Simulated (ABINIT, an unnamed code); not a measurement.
## Cu2WS4 (P-42m): G0W0 on several meshes in ABINIT

How does the mesh move the gap of Cu2WS4 (P-42m)?

Program: ABINIT 10.8.3. Level of theory: LDA and many-body steps on it, plane waves. Results are calculated unless marked as measured.

In doubt: a PseudoDojo file used here is known to give poor structures and forces, which bears on pressures, cells, forces and phonons.

### 1. Starting point

Symmetry: P-42m, No. 111, tetragonal system. Conventional cell: a = 5.414 Å, b = 5.414 Å, c = 5.484 Å, α = 90.00°, β = 90.00°, γ = 90.00°. Nearest to Cu lie 4 S at 2.31 Å. W has 4 S at 2.23 Å nearest. Nearest to S lie 1 W at 2.23 Å and 2 Cu at 2.31 Å. Farther neighbours and most contacts between anions are not listed.

The cell and positions are those that the Materials Project relaxed with its own functionals (PBE, PBE+U or r2SCAN), kept fixed. Spin-orbit coupling is left out unless a step names it.

### 2. Empty states on the mesh, 2×2×2 mesh, 403 bands

This step: ABINIT 10.8.3; DFT, LDA, plane waves, norm-conserving pseudopotentials.

The sums over transitions need many empty states on a uniform mesh; this step solves for them.

Input file run.abi:

```
acell 3*1.0 Angstrom
rprim 
  5.414008660000 0.000000000000 0.000000000000
  0.000000000000 5.414008660000 0.000000000000
  0.000000000000 0.000000000000 5.483928590000
ntypat 3
znucl 29 74 16
natom 7
typat 1 1 2 3 3 3 3
xred 
  0.000000000000 0.500000000000 0.000000000000
  0.500000000000 0.000000000000 0.000000000000
  0.000000000000 0.000000000000 0.000000000000
  0.238152940000 0.761847060000 0.235190380000
  0.761847060000 0.761847060000 0.764809620000
  0.238152940000 0.238152940000 0.764809620000
  0.761847060000 0.238152940000 0.235190380000
pp_dirpath "pseudos"
pseudos "Cu.upf, W.upf, S.upf"
ecut 38
ngkpt 2 2 2
nshiftk 1
shiftk 0 0 0
kptopt 1
chksymbreak 0
iscf -2
irdden 1
istwfk *1
nband 403
nbdbuf 36
tolwfr 1e-09
nstep 60
prtvol 0
indata_prefix "in"
outdata_prefix "out"
tmpdata_prefix "tmp"
```

The run is started by

```
OMP_NUM_THREADS=1 mpirun -n 4 abinit run.abi > log
```

Numbers of over 12 decimals in the logs are rounded to 6 here.

The program printed:

```text
.Version 10.8.3 of ABINIT. v10.8.2 released Aug 2026.

 Symmetries : space group P-4 2 m (#111); Bravais tP (primitive tetrag.)
[... echo of the input left out ...]
== DATASET  1 ==================================================================
-   mpi_nproc: 4, omp_nthreads: 1 (-1 if OMP is not activated)

--- !DatasetInfo
iteration_state: {dtset: 1, }
dimensions: {natom: 7, nkpt: 6, mband: 403, nsppol: 1, nspinor: 1, nspden: 1, mpw: 12168, }
cutoff_energies: {ecut:  38.0, pawecutdg:  -1.0, }
[...]
3.40816    3.41433    3.41433    3.41731    3.44413    3.44428    3.44440    3.45246
   3.45531    3.45533    3.45592    3.46407    3.48025    3.48034    3.49878    3.50003
   3.52530    3.52769    3.54475
 prteigrs : prtvol=0 or 1, do not print more k-points.

== END DATASET(S) ==============================================================
================================================================================

 -outvars: echo values of variables after computation  --------
            nband         403
             nkpt           6
          spgroup         111
 [... the other variables as echoed above ...]

 Calculation completed.
```

The job ended after 13 min (4 MPI ranks of Intel Xeon 6975P-C (Granite Rapids), shared host; peak memory 0.88 GiB; 51 min of CPU time).

This step gave:

- gap: 1.373 eV
- k of the valence top: 0.5, 0.5, 0.5
- k of the conduction bottom: 0.5, 0, 0
- least direct gap: 1.735 eV
- k points computed: 6
- lowest point of the top converged band, above the valence top: 85.3806 eV

On this mesh the gap is 1.373 eV.

The density comes from a self-consistent run that is not shown.

### 3. Screening, 2×2×2 mesh, 172 bands, screening to 141.5 eV

The RPA dielectric matrix is built and inverted for each q.

This step: RPA screening on LDA, plane waves, norm-conserving pseudopotentials.

Edit run.abi of step 2 so:

```diff
@@ -25,10 +25,11 @@
 chksymbreak 0
-iscf -2
-irdden 1
 istwfk *1
-nband 403
-nbdbuf 36
-tolwfr 1e-09
-nstep 60
-prtvol 0
+occopt 1
+irdwfk 1
+optdriver 3
+nband 172
+ecuteps 5.2
+inclvkb 2
+awtr 1
+symchi 1
 indata_prefix "in"
```

The program printed:

```text
.Version 10.8.3 of ABINIT. v10.8.2 released Aug 2026.

 Symmetries : space group P-4 2 m (#111); Bravais tP (primitive tetrag.)
[... echo of the input left out ...]
== DATASET  1 ==================================================================
-   mpi_nproc: 4, omp_nthreads: 1 (-1 if OMP is not activated)

--- !DatasetInfo
iteration_state: {dtset: 1, }
dimensions: {natom: 7, nkpt: 6, mband: 172, nsppol: 1, nspinor: 1, nspden: 1, mpw: 12168, }
cutoff_energies: {ecut:  38.0, pawecutdg:  -1.0, }
electrons: {nelect:   7.60000000E+01, charge:   0.00000000E+00, occopt:   1.00000000E+00, tsmear:   1.00000000E-02, }

 SCREENING: Calculation of the susceptibility and dielectric matrices

 Based on a program developped by R.W. Godby, V. Olevano, G. Onida, and L. Reining.
 Incorporated in ABINIT by V. Olevano, G.-M. Rignanese, and M. Torrent.
.Using double precision arithmetic ; gwpc =  8

[... cell and pseudopotentials left out ...]
--------------------------------------------------------------------------------

 ==== K-mesh for the wavefunctions ====
 Number of points in the irreducible wedge :     6
[... list of points left out ...]
 Together with  8 symmetry operations and time-reversal symmetry
 yields     8 points in the full Brillouin Zone.

 ==== Q-mesh for the screening function ====
 Number of points in the irreducible wedge :     6
[... list of points left out ...]
 Together with  8 symmetry operations and time-reversal symmetry
 yields     8 points in the full Brillouin Zone.

 setmesh: FFT mesh size selected  =    40x   40x   40
          total number of points  =        64000

 vcoul_init : cutoff-mode = AUXILIARY_FUNCTION
 q-points for optical limit:   1
     1)      0.000010    0.000020    0.000030

- screening: taking advantage of time-reversal symmetry
- Maximum band index for partially occupied states nbvw = 38
- Remaining bands to be divided among processors   nbcw = 134
- Number of bands treated by each node ~33

 Number of electrons calculated from density =   76.0000; Expected =   76.0000
 average of density, n =  0.070063
 r_s =    1.5048
 omega_plasma =   25.5328 [eV]

 calculating chi0 at frequencies [eV] :
  1    0.000000E+00    0.000000E+00
  2    0.000000E+00    2.553285E+01

--------------------------------------------------------------------------------
  q-point number  1        q = ( 0.000000, 0.000000, 0.000000) [r.l.u.]
--------------------------------------------------------------------------------
[... chi0 elements left out ...]
 For q-point:  0.000010 0.000020 0.000030
  dielectric constant =   4.9426
  dielectric constant without local fields =   7.3640

  Average fulfillment of the sum rule on Im[epsilon] for q-point    1 :     45.90  [%]
[... wings left out ...]
  q-point number  2        q = ( 0.500000, 0.000000, 0.000000) [r.l.u.]
--------------------------------------------------------------------------------
[... chi0 elements left out ...]
  Average fulfillment of the sum rule on Im[epsilon] for q-point    2 :     50.32  [%]

 [... 4 further q-points ...]
```

Wall time 2.9 min (4 MPI ranks); peak memory 3 GiB.

This step gave:

| Quantity | Value |
| --- | --- |
| ε∞ with local fields, on this mesh, along the program's q direction | 4.943 |
| the same without local fields | 7.364 |
| plasma frequency | 25.53 eV |
| plane waves in the screening matrix | 619 |

Local fields lower ε∞ by 33 %. On a Γ-centred mesh this coarse the value itself is usually too large, while a short band sum pulls it down.

### 4. 2×2×2

The self-energy is evaluated for the states that the input lists, and the levels follow from it, in one-shot runs by the linearised quasiparticle equation.

This step: G0W0 on LDA, plane waves, norm-conserving pseudopotentials.

Edit run.abi of step 3 so:

```diff
@@ -28,8 +28,19 @@
 irdwfk 1
-optdriver 3
+optdriver 4
 nband 172
+gwcalctyp 0
+ecutsigx 38
+symsigma 1
+nkptgw 3
+kptgw 
+  0.5000000000 0.5000000000 0.5000000000
+  0.5000000000 0.0000000000 0.0000000000
+  0.0000000000 0.0000000000 0.0000000000
+bdgw 
+  36 40
+  37 40
+  36 40
 ecuteps 5.2
-inclvkb 2
-awtr 1
-symchi 1
+irdscr 1
+ppmodel 1
 indata_prefix "in"
```

The program printed:

```text
.Version 10.8.3 of ABINIT. v10.8.2 released Aug 2026.

 Symmetries : space group P-4 2 m (#111); Bravais tP (primitive tetrag.)
[... echo of the input left out ...]
== DATASET  1 ==================================================================
-   mpi_nproc: 4, omp_nthreads: 1 (-1 if OMP is not activated)

--- !DatasetInfo
iteration_state: {dtset: 1, }
dimensions: {natom: 7, nkpt: 6, mband: 172, nsppol: 1, nspinor: 1, nspden: 1, mpw: 12168, }
cutoff_energies: {ecut:  38.0, pawecutdg:  -1.0, }
electrons: {nelect:   7.60000000E+01, charge:   0.00000000E+00, occopt:   1.00000000E+00, tsmear:   1.00000000E-02, }

 SIGMA: Calculation of the GW corrections

 Based on a program developped by R.W. Godby, V. Olevano, G. Onida, and L. Reining.
 Incorporated in ABINIT by V. Olevano, G.-M. Rignanese, and M. Torrent.
.Using double precision arithmetic ; gwpc =  8

[... cell and pseudopotentials left out ...]
--------------------------------------------------------------------------------

 ==== K-mesh for the wavefunctions ====
 Number of points in the irreducible wedge :     6
[... list of points left out ...]
 Together with  8 symmetry operations and time-reversal symmetry
 yields     8 points in the full Brillouin Zone.

 ==== Q-mesh for screening function ====
 Number of points in the irreducible wedge :     6
[... list of points left out ...]
 Together with  8 symmetry operations and time-reversal symmetry
 yields     8 points in the full Brillouin Zone.

 vcoul_init : cutoff-mode = AUXILIARY_FUNCTION
 q-points for optical limit:   1
     1)      0.000010    0.000020    0.000030
 setmesh: FFT mesh size selected  =    60x   60x   60
          total number of points  =       216000

 Number of electrons calculated from density =   76.0000; Expected =   76.0000
 average of density, n =  0.070063
 r_s =    1.5048
 omega_plasma =   25.5328 [eV]

 === KS Band Gaps ===
  >>>> For spin  1
   Minimum direct gap =   1.7352 [eV], located at k-point      :   0.5000  0.0000  0.0000
   Fundamental gap    =   1.3733 [eV], Top of valence bands at :   0.5000  0.5000  0.5000
                                       Bottom of conduction at :   0.5000  0.0000  0.0000
 SIGMA fundamental parameters:
 PLASMON POLE MODEL  1
 number of plane-waves for SigmaX                12149
 number of plane-waves for SigmaC and W            619
 number of plane-waves for wavefunctions         12149
 number of bands                                   172
 number of independent spin polarizations            1
 number of spinorial components                      1
 number of k-points in IBZ                           6
 number of q-points in IBZ                           6
 number of symmetry operations                       8
 number of k-points in BZ                            8
 number of q-points in BZ                            8
 number of frequencies for dSigma/dE                 9
 frequency step for dSigma/dE [eV]                0.25
 number of omega for Sigma on real axis              0
 max omega for Sigma on real axis  [eV]           0.00
 zcut for avoiding poles [eV]                     0.10

 EPSILON^-1 parameters (SCR file):
 dimension of the eps^-1 matrix on file            619
 dimension of the eps^-1 matrix used               619
 number of plane-waves for wavefunctions         12149
 number of bands                                   172
 number of q-points in IBZ                           6
 number of frequencies                               2
 number of real frequencies                          1
 number of imag frequencies                          1

 matrix elements of self-energy operator (all in [eV])

 Perturbative Calculation

--- !SelfEnergy_ee
iteration_state: {dtset: 1, }
kpoint     : [   0.500,    0.500,    0.500, ]
spin       : 1
KS_gap     :    2.184
QP_gap     :    3.523
Delta_QP_KS:    1.340
data: !SigmaeeData |
     Band     E0 <VxcDFT>   SigX SigC(E0)      Z dSigC/dE  Sig(E)    E-E0       E
       36   3.515 -19.428 -23.314   3.564   0.756  -0.323 -19.671  -0.243   3.271
       37   3.515 -19.428 -23.314   3.564   0.756  -0.323 -19.671  -0.243   3.271
       38   3.524 -21.296 -25.545   4.024   0.753  -0.328 -21.465  -0.169   3.354
       39   5.707 -17.164 -13.204  -2.456   0.778  -0.285 -15.994   1.170   6.878
       40   5.717 -15.565 -11.200  -2.840   0.781  -0.281 -14.374   1.190   6.908

--- !SelfEnergy_ee
iteration_state: {dtset: 1, }
kpoint     : [   0.500,    0.000,    0.000, ]
spin       : 1
KS_gap     :    1.735
QP_gap     :    3.164
Delta_QP_KS:    1.429
data: !SigmaeeData |
     Band     E0 <VxcDFT>   SigX SigC(E0)      Z dSigC/dE  Sig(E)    E-E0       E
       37   3.056 -20.041 -24.382   4.052   0.752  -0.329 -20.258  -0.217   2.839
[...]
--- !SelfEnergy_ee
iteration_state: {dtset: 1, }
kpoint     : [   0.000,    0.000,    0.000, ]
spin       : 1
KS_gap     :    1.966
QP_gap     :    3.422
Delta_QP_KS:    1.455
data: !SigmaeeData |
     Band     E0 <VxcDFT>   SigX SigC(E0)      Z dSigC/dE  Sig(E)    E-E0       E
[...]
38   3.097 -21.749 -26.254   4.364   0.748  -0.337 -21.854  -0.106   2.991
       39   5.063 -17.274 -12.934  -2.614   0.782  -0.279 -15.925   1.349   6.413
       40   5.239 -19.478 -15.276  -2.366   0.777  -0.286 -18.050   1.427   6.666

== END DATASET(S) ==============================================================
================================================================================

 -outvars: echo values of variables after computation  --------
           etotal      0.0000000000E+00
            nband         172
             nkpt           6
          spgroup         111
 [... the other variables as echoed above ...]

 Calculation completed.
```

It took 55 s on 4 MPI ranks; peak memory 2.2 GiB; 3.6 min of CPU time.

Numbers from this step:

- G0W0 gap on the points computed: 2.716 eV
- starting gap on the mesh: 1.373 eV
- k of the valence top: 0.5, 0.5, 0.5
- k of the conduction bottom: 0.5, 0, 0
- Z at the valence top: 0.753
- Z at the conduction bottom: 0.785
- least direct G0W0 gap on the computed points: 3.164 eV

The gap on the mesh goes from 1.37 eV to 2.72 eV, a correction of +1.34 eV.

### 5. Empty states on the mesh, 4×4×4 mesh, 188 bands

This step: DFT, LDA, plane waves, norm-conserving pseudopotentials.

Edit run.abi of step 4 so:

```diff
@@ -20,3 +20,3 @@
 ecut 38
-ngkpt 2 2 2
+ngkpt 4 4 4
 nshiftk 1
@@ -25,22 +25,10 @@
 chksymbreak 0
+iscf -2
+irdden 1
 istwfk *1
-occopt 1
-irdwfk 1
-optdriver 4
-nband 172
-gwcalctyp 0
-ecutsigx 38
-symsigma 1
-nkptgw 3
-kptgw 
-  0.5000000000 0.5000000000 0.5000000000
-  0.5000000000 0.0000000000 0.0000000000
-  0.0000000000 0.0000000000 0.0000000000
-bdgw 
-  36 40
-  37 40
-  36 40
-ecuteps 5.2
-irdscr 1
-ppmodel 1
+nband 188
+nbdbuf 16
+tolwfr 1e-09
+nstep 60
+prtvol 0
 indata_prefix "in"
```

The program printed:

```text
.Version 10.8.3 of ABINIT. v10.8.2 released Aug 2026.

 Symmetries : space group P-4 2 m (#111); Bravais tP (primitive tetrag.)
[... echo of the input left out ...]
== DATASET  1 ==================================================================
-   mpi_nproc: 4, omp_nthreads: 1 (-1 if OMP is not activated)

--- !DatasetInfo
iteration_state: {dtset: 1, }
dimensions: {natom: 7, nkpt: 18, mband: 188, nsppol: 1, nspinor: 1, nspden: 1, mpw: 12168, }
cutoff_energies: {ecut:  38.0, pawecutdg:  -1.0, }
[...]
1.76006    1.76006    1.80451    1.80779    1.81116    1.81262    1.82149    1.82149
   1.84329    1.84329    1.85905    1.86005    1.86005    1.86563    1.86623    1.87074
   1.87211    1.87211    1.90677    1.90818
 prteigrs : prtvol=0 or 1, do not print more k-points.

== END DATASET(S) ==============================================================
================================================================================

 -outvars: echo values of variables after computation  --------
            nband         188
             nkpt          18
          spgroup         111
 [... the other variables as echoed above ...]

 Calculation completed.
```

Wall time 6.9 min (4 MPI ranks); peak memory 1 GiB.

This step gave:

```yaml
gap: 1.373 eV
k_of_the_valence_top: 0.5, 0.5, 0.5
k_of_the_conduction_bottom: 0.5, 0, 0
least_direct_gap: 1.735 eV
k_points_computed: 18
lowest_point_of_the_top_converged_band_above_the_valence_top: 44.42 eV
```

On this mesh the gap is 1.373 eV.

### 6. Screening, 4×4×4 mesh, 172 bands, screening to 141.5 eV

This step: RPA screening on LDA, plane waves, norm-conserving pseudopotentials.

Edit run.abi of step 5 so:

```diff
@@ -25,10 +25,11 @@
 chksymbreak 0
-iscf -2
-irdden 1
 istwfk *1
-nband 188
-nbdbuf 16
-tolwfr 1e-09
-nstep 60
-prtvol 0
+occopt 1
+irdwfk 1
+optdriver 3
+nband 172
+ecuteps 5.2
+inclvkb 2
+awtr 1
+symchi 1
 indata_prefix "in"
```

The program printed:

```text
.Version 10.8.3 of ABINIT. v10.8.2 released Aug 2026.

 Symmetries : space group P-4 2 m (#111); Bravais tP (primitive tetrag.)
[... echo of the input left out ...]
== DATASET  1 ==================================================================
-   mpi_nproc: 4, omp_nthreads: 1 (-1 if OMP is not activated)

--- !DatasetInfo
iteration_state: {dtset: 1, }
dimensions: {natom: 7, nkpt: 18, mband: 172, nsppol: 1, nspinor: 1, nspden: 1, mpw: 12168, }
cutoff_energies: {ecut:  38.0, pawecutdg:  -1.0, }
electrons: {nelect:   7.60000000E+01, charge:   0.00000000E+00, occopt:   1.00000000E+00, tsmear:   1.00000000E-02, }

 SCREENING: Calculation of the susceptibility and dielectric matrices

 Based on a program developped by R.W. Godby, V. Olevano, G. Onida, and L. Reining.
 Incorporated in ABINIT by V. Olevano, G.-M. Rignanese, and M. Torrent.
.Using double precision arithmetic ; gwpc =  8

[... cell and pseudopotentials left out ...]
--------------------------------------------------------------------------------

 ==== K-mesh for the wavefunctions ====
 Number of points in the irreducible wedge :    18
[... list of points left out ...]
 Together with  8 symmetry operations and time-reversal symmetry
 yields    64 points in the full Brillouin Zone.

 ==== Q-mesh for the screening function ====
 Number of points in the irreducible wedge :    18
[... list of points left out ...]
 Together with  8 symmetry operations and time-reversal symmetry
 yields    64 points in the full Brillouin Zone.

 setmesh: FFT mesh size selected  =    40x   40x   40
          total number of points  =        64000

 vcoul_init : cutoff-mode = AUXILIARY_FUNCTION
 q-points for optical limit:   1
     1)      0.000010    0.000020    0.000030

- screening: taking advantage of time-reversal symmetry
- Maximum band index for partially occupied states nbvw = 38
- Remaining bands to be divided among processors   nbcw = 134
- Number of bands treated by each node ~33

 Number of electrons calculated from density =   76.0000; Expected =   76.0000
 average of density, n =  0.070063
 r_s =    1.5048
 omega_plasma =   25.5328 [eV]

 calculating chi0 at frequencies [eV] :
  1    0.000000E+00    0.000000E+00
  2    0.000000E+00    2.553285E+01

--------------------------------------------------------------------------------
  q-point number  1        q = ( 0.000000, 0.000000, 0.000000) [r.l.u.]
--------------------------------------------------------------------------------
[... chi0 elements left out ...]
 For q-point:  0.000010 0.000020 0.000030
  dielectric constant =   4.7417
  dielectric constant without local fields =   7.0944

  Average fulfillment of the sum rule on Im[epsilon] for q-point    1 :     45.89  [%]
[... wings left out ...]
  q-point number  2        q = ( 0.250000, 0.000000, 0.000000) [r.l.u.]
--------------------------------------------------------------------------------
[... chi0 elements left out ...]
  Average fulfillment of the sum rule on Im[epsilon] for q-point    2 :     53.68  [%]

 [... 16 further q-points ...]
```

It took 22 min on 4 MPI ranks; peak memory 7 GiB; 87 min of CPU time.

Numbers from this step:

```
ε∞ with local fields, on this mesh, along the program's q direction : 4.742
the same without local fields                                       : 7.094
plasma frequency                                                    : 25.53 eV
plane waves in the screening matrix                                 : 619
```

(Continued in part 2 of 2.)

[Paths, hosts, dates, memory and timing lines, banners, echoed tables and standing remarks are left out of the program output.]

[Logs are printed without paths, hosts, clocks, repeated set-up lines and the standing remarks that a program may print on its own settings, such as how far it seeks lower states.]

[Runs of the session that timed out or met a known fault of the program may be left out.]

[Hosts, paths, dates, database ids (printed as entryN), source tags and the programs' standing remarks are cut or masked in the printed files.]

[G0W0 gaps are taken among the corrected bands and points alone; a level outside them can change the order at an edge.]

[Where the unnamed code stands beside ABINIT at settings called matched, ABINIT's density can come from a denser mesh and the files from another edition; pairs whose starting gaps differed by over 0.03 eV were left out, so agreement reads better than it is.]
